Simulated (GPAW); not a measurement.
# How little is enough? Convergence of the optics of GaN

Aim: the local-field cutoff that the static response and the spectrum of GaN need.

Method: DFT, PBE, plane-wave PAW (GPAW data sets), scalar-relativistic, RPA, optical limit, in GPAW 26.7.0.

This is a report of a sequence of runs, with most program output left out.

The database entry behind the starting cell differs from later determinations by our own check (about 0.3 % short, ideal inner coordinate), so it need not match the best structure at ambient conditions.

## Step 1: The starting structure

It takes space group P6_3mc (No. 186, hexagonal). The conventional cell has a = 3.180 Å, b = 3.180 Å, c = 5.166 Å, α = 90.00°, β = 90.00°, γ = 120.00°. Nearest to Ga lie 4 N at 1.94 to 1.95 Å. Nearest to N lie 4 Ga at 1.94 to 1.95 Å. Farther neighbours and most contacts between anions are not listed.

## Step 2: Ground state

First the ground state: is it a metal or has it a gap?

File gs.py:

```python
from ase import Atoms
from ase.dft.bandgap import bandgap
from gpaw import GPAW, PW, FermiDirac

atoms = Atoms(['Ga', 'Ga', 'N', 'N'],
              cell=[[3.179999999980, 0.000000000000, 0.000000000000],
                    [-1.589999999990, 2.753960784017, 0.000000000000],
                    [0.000000000000, 0.000000000000, 5.166000000000]],
              scaled_positions=[[0.666666666667, 0.333333333333, 0.500000000000],
                                [0.333333333333, 0.666666666667, 0.000000000000],
                                [0.666666666667, 0.333333333333, 0.875000000000],
                                [0.333333333333, 0.666666666667, 0.375000000000]],
              pbc=[True, True, True])
atoms.calc = GPAW(mode=PW(550), xc='PBE', kpts={'size': (9, 9, 5), 'gamma': True},
                  occupations=FermiDirac(0.05), maxiter=150, txt='gs.txt')
print('energy (eV)', atoms.get_potential_energy())
print('Fermi level (eV)', atoms.calc.get_fermi_level())
print('valence electrons', atoms.calc.get_number_of_electrons())
print('gap (eV)', bandgap(atoms.calc, output=None)[0])
print('direct gap (eV)', bandgap(atoms.calc, direct=True, output=None)[0])
atoms.calc.write('gs.gpw')
```

On the command line:

```sh
$ OMP_NUM_THREADS=1 python gs.py
```

Run time: 17 s. Hardware: 1 thread of Arm Neoverse V1, shared host; peak memory 0.16 GiB.

There is a gap, 2.02 eV on this mesh (points off the mesh can give less), so no carriers' term is needed.

## Step 3: Bands for the response

The response needs many more empty bands than the density does.

File nscf.py:

```python
from ase.dft.bandgap import bandgap
from gpaw import GPAW, FermiDirac

calc = GPAW('gs.gpw').fixed_density(kpts={'size': (12, 12, 7), 'gamma': True}, nbands=41, convergence={'bands': 35},
                                    occupations=FermiDirac(0.001), txt='nscf.txt')
print('gap (eV)', bandgap(calc, output=None)[0])
print('direct gap (eV)', bandgap(calc, direct=True, output=None)[0])
print('top band over the Fermi level (eV)', min(calc.get_eigenvalues(kpt=k)[34] for k in range(len(calc.get_ibz_k_points()))) - calc.get_fermi_level())
calc.write('full.gpw', mode='all')
```

On the command line:

```sh
$ OMP_NUM_THREADS=1 python nscf.py
```

Elapsed: 2.1 min, on 1 thread; peak memory 0.28 GiB.

## Step 4: Dielectric function, RPA

Transitions between filled and empty bands, summed over the zone, give the optical response, so mesh, band count and broadening shape it.

The induced potential is part of this response.

File df.py:

```python
from gpaw.response.df import DielectricFunction

df = DielectricFunction('full.gpw', frequencies={'type': 'nonlinear', 'domega0': 0.03, 'omega2': 8},
                        ecut=70,
                        eta=0.12,
                        nbands=35,
                        txt='df.txt')
for direction in ['x', 'z']:
    df.get_dielectric_function(xc='RPA', direction=direction, filename=f'df_{direction}.csv')
```

On the command line:

```sh
$ OMP_NUM_THREADS=1 python df.py
```

It took 15 s on 1 thread; peak memory 0.27 GiB.

Values under the direct gap are tails of Lorentzian lines. Im ε against photon energy; read off at these points:

```tsv
photon energy (eV)	E ∥ x	E ∥ z
0.000	0	0
0.250	0.00845	0.00878
0.500	0.0175	0.0181
0.750	0.0279	0.0288
1.000	0.0410	0.0419
1.250	0.0601	0.0601
1.500	0.0947	0.0907
1.750	0.198	0.166
2.000	0.774	0.585
2.250	0.395	0.491
2.500	0.909	0.615
2.750	1.26	2.30
3.000	1.22	0.908
3.250	1.64	1.87
3.500	1.12	1.37
3.750	1.55	1.54
4.000	2.33	2.77
4.250	1.55	2.32
4.500	1.21	1.12
4.750	2.44	2.54
5.000	3.18	3.43
5.250	2.58	2.81
5.500	3.95	3.29
5.750	5.10	6.55
5.969	6.51	10.2
6.000	6.58	10.1
6.250	6.07	6.77
6.387	6.85	6.54
6.500	6.74	6.66
6.750	6.49	8.68
7.000	6.21	7.62
7.210	6.81	5.49
7.250	6.76	5.52
7.500	5.48	6.71
7.750	6.51	5.94
8.000	6.98	5.68
8.087	7.37	6.27
8.250	6.45	6.66
8.500	5.20	4.50
8.750	5.60	3.01
9.000	5.27	3.00
9.250	4.95	3.61
9.500	4.63	3.91
9.750	4.29	4.05
10.000	3.94	3.80
10.250	3.66	3.08
10.500	4.00	3.50
10.750	3.80	4.65
11.000	4.27	6.43
11.250	4.62	5.78
11.500	4.92	6.48
11.750	5.39	7.19
11.788	5.45	7.26
12.000	5.08	5.47
12.250	4.46	4.28
12.500	4.15	4.29
12.750	3.60	2.89
13.000	3.06	2.12
13.250	2.75	2.16
13.500	2.43	2.16
13.750	2.27	1.95
```

The most distinct maxima of the Im ε (E ∥ x) lie at 3.14, 4.02, 6.39, 8.09 and 11.79 eV, the highest at 8.09 eV. 

## Step 5: Local-field cutoff

This series holds local fields. The dielectric matrix grows with this cutoff, and its cost grows faster.

File df.py:

```python
from gpaw.response.df import DielectricFunction

df = DielectricFunction('full.gpw', frequencies={'type': 'nonlinear', 'domega0': 0.03, 'omega2': 8},
                        ecut=15,
                        eta=0.12,
                        nbands=35,
                        txt='df.txt')
for direction in ['x']:
    df.get_dielectric_function(xc='RPA', direction=direction, filename=f'df_{direction}.csv')
```

The other runs of the series differ from it in this setting alone.

```tsv
local-field cutoff	electronic dielectric constant ε∞ along x	against the last (%)	main peak (eV)	curve against the last (%)	time	memory (GiB)
15 eV	5.714	+7.64	8.10	15.1	2.3 min	0.21
25 eV	5.601	+5.53	8.10	9.8	2.3 min	0.21
35 eV	5.515	+3.89	8.10	6.7	2.3 min	0.21
70 eV	5.447	+2.62	8.11	4.0	2.3 min	0.27
90 eV	5.332	+0.45	8.12	0.7	2.4 min	0.4
110 eV	5.316	+0.15	8.12	0.3	2.4 min	0.47
140 eV	5.308	+0.00	8.12	0.0	2.5 min	0.74
```

The curve's departure is the area between Im ε of a run and of the last, over the area under the last, as far as both reach. Times are for 1 thread of Arm Neoverse V1, shared host, the bands' step included.

The runs together. The Im ε by photon energy; read off at these points:

```tsv
photon energy (eV)	15 eV	70 eV	140 eV
0.000	0	0	0
0.250	0.00871	0.00845	0.00788
0.500	0.0180	0.0175	0.0163
0.750	0.0287	0.0279	0.0260
1.000	0.0421	0.0410	0.0383
1.250	0.0614	0.0601	0.0560
1.500	0.0963	0.0947	0.0884
1.750	0.200	0.198	0.186
2.000	0.773	0.774	0.730
2.250	0.398	0.395	0.369
2.500	0.920	0.909	0.837
2.750	1.25	1.26	1.17
3.000	1.24	1.22	1.11
3.250	1.61	1.64	1.49
3.500	1.12	1.12	1.01
3.750	1.58	1.55	1.38
4.000	2.34	2.33	2.07
4.250	1.53	1.55	1.41
4.500	1.24	1.21	1.05
4.750	2.53	2.44	2.08
5.000	3.21	3.18	2.82
5.250	2.67	2.58	2.26
5.500	4.18	3.95	3.38
5.750	5.31	5.10	4.47
6.000	6.85	6.58	5.96
6.250	6.28	6.07	5.58
6.500	6.93	6.74	6.46
6.750	6.80	6.49	6.33
7.000	6.57	6.21	6.09
7.210	7.19	6.81	6.72
7.250	7.12	6.76	6.72
7.500	5.93	5.48	5.59
7.750	7.34	6.51	6.59
8.000	7.79	6.98	7.03
8.087	8.19	7.37	7.47
8.147	8.06	7.33	7.52
8.250	7.00	6.45	6.72
8.500	5.85	5.20	5.40
8.750	6.50	5.60	5.73
8.831	6.60	5.72	5.85
9.000	6.16	5.27	5.33
9.250	5.91	4.95	5.07
9.500	5.71	4.63	4.69
9.750	5.23	4.29	4.38
10.000	4.89	3.94	4.09
10.250	4.78	3.66	3.72
10.500	5.17	4.00	4.09
10.750	5.21	3.80	3.90
11.000	6.07	4.27	4.36
11.250	6.33	4.62	4.67
11.328	6.48	4.87	4.92
11.500	6.21	4.92	4.99
11.750	6.19	5.39	5.43
11.788	6.05	5.45	5.48
12.000	5.01	5.08	5.09
12.250	3.96	4.46	4.48
12.500	3.48	4.15	4.18
12.750	2.98	3.60	3.63
13.000	2.47	3.06	3.09
13.250	2.28	2.75	2.78
13.500	2.06	2.43	2.46
13.750	1.94	2.27	2.29
```

From 90 eV on, the result stays within 1 % of the last run, at 97 % of its time. The whole curve is within 5 % from 70 eV on.

## Step 6: Results

| Quantity | Value |
| --- | --- |
| local-field cutoff | 90 eV (5.332, 2.4 min) |

What this shows: Settings that hold the static response within 1 %: local-field cutoff: 90 eV. The cheapest run is off by 7.6 %. For the whole curve within 5 %: local-field cutoff: 70 eV. The other settings weren't varied here. Convergence concerns the numerics only. Excitons and phonon-assisted transitions are missing; PBE gaps are as a rule too small, which pulls the onset down and ε∞ up. The sum runs over mesh points, so small or evenly spaced maxima can still be ripples of the mesh.

[Machine, clock and banner lines and Python warnings are left out of the logs.]

[Logs are printed without paths, hosts, clocks, repeated set-up lines and the standing remarks that a program may print on its own settings, such as how far it seeks lower states.]

[Hosts, paths, dates, database ids (printed as entryN), source tags and the programs' standing remarks are cut or masked in the printed files.]
